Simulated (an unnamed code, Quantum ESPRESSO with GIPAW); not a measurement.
# RbBH4: working out the 87Rb quadrupolar coupling

A plane-wave PAW calculation (PBE, the unnamed code) gives this electric field gradient, in 10²¹ V/m² and Cartesian axes, at one Rb site of RbBH4 (atom 1; RbH8; site symmetry 2mm):

```
      0.3540        0.9771        0.0000
      0.9771        0.3540        0.0000
      0.0000        0.0000       -0.7081
```

87Rb has spin 3/2, Q = 0.1335 barn and |γ|/2π = 13.9814 MHz/T. The cell is the I-42m form of a database entry, hydrogen atoms relaxed, static and at 0 K. 

**Task.** Find C_Q, η_Q and ν_Q, and the shift and width of the central transition under fast MAS at 16.4 T and 18.8 T.

1. The tensor is symmetric and traceless. Its eigenvalues, ordered by size, are V_xx = -0.6231, V_yy = -0.7081 and V_zz = 1.3311.

2. η_Q = (V_xx − V_yy)/V_zz = 0.064.

3. C_Q = eQV_zz/h. One unit of 10²¹ V/m² with one barn gives 24.18 MHz, so C_Q = 24.18 × 0.1335 × 1.3311 = 4.297 MHz. A spectrum shows its size, not its sign.

4. ν_Q = 3C_Q/[2I(2I−1)] = 2.148 MHz in size, and P_Q = |C_Q|√(1 + η²/3) = 4.300 MHz.

5. The resonances lie at ν0 = 229.30 and 262.85 MHz, so ν_Q/ν0 is 0.009 at most and second order holds. The centre of gravity moves by δ_Q = −(3/40)(P_Q/ν0)² F × 10⁶ ppm, with F = [I(I+1) − 3/4]/[I²(2I−1)²] = 0.3333: -8.79 ppm at 16.4 T and -6.69 ppm at 18.8 T.

6. Summing the second-order term over orientations gives a full width of 19.2 ppm (4.4 kHz) and 14.6 ppm (3.8 kHz). In ppm both fall as 1/B²: (16.4/18.8)² = 0.761. The spinning rate must pass the static width for this shape to show cleanly.

Cost of the run (unnamed code, SCF and fields at the nuclei, PBE, RbBH4, 12 atoms, k-mesh 6×6×6, cutoff 420 eV): 2.9 s of wall time on 4 threads of Arm Neoverse V1, shared host.

[Banner, clock, file and message-heading lines were taken out of the pw.x and gipaw.x logs.]

[Logs are printed without paths, hosts, clocks, repeated set-up lines and the standing remarks that a program may print on its own settings, such as how far it seeks lower states.]

[Hosts, paths, dates, database ids (printed as entryN), source tags and the programs' standing remarks are cut or masked in the printed files.]

[This study's Quantum ESPRESSO runs used a patched development version (8.0dev).]
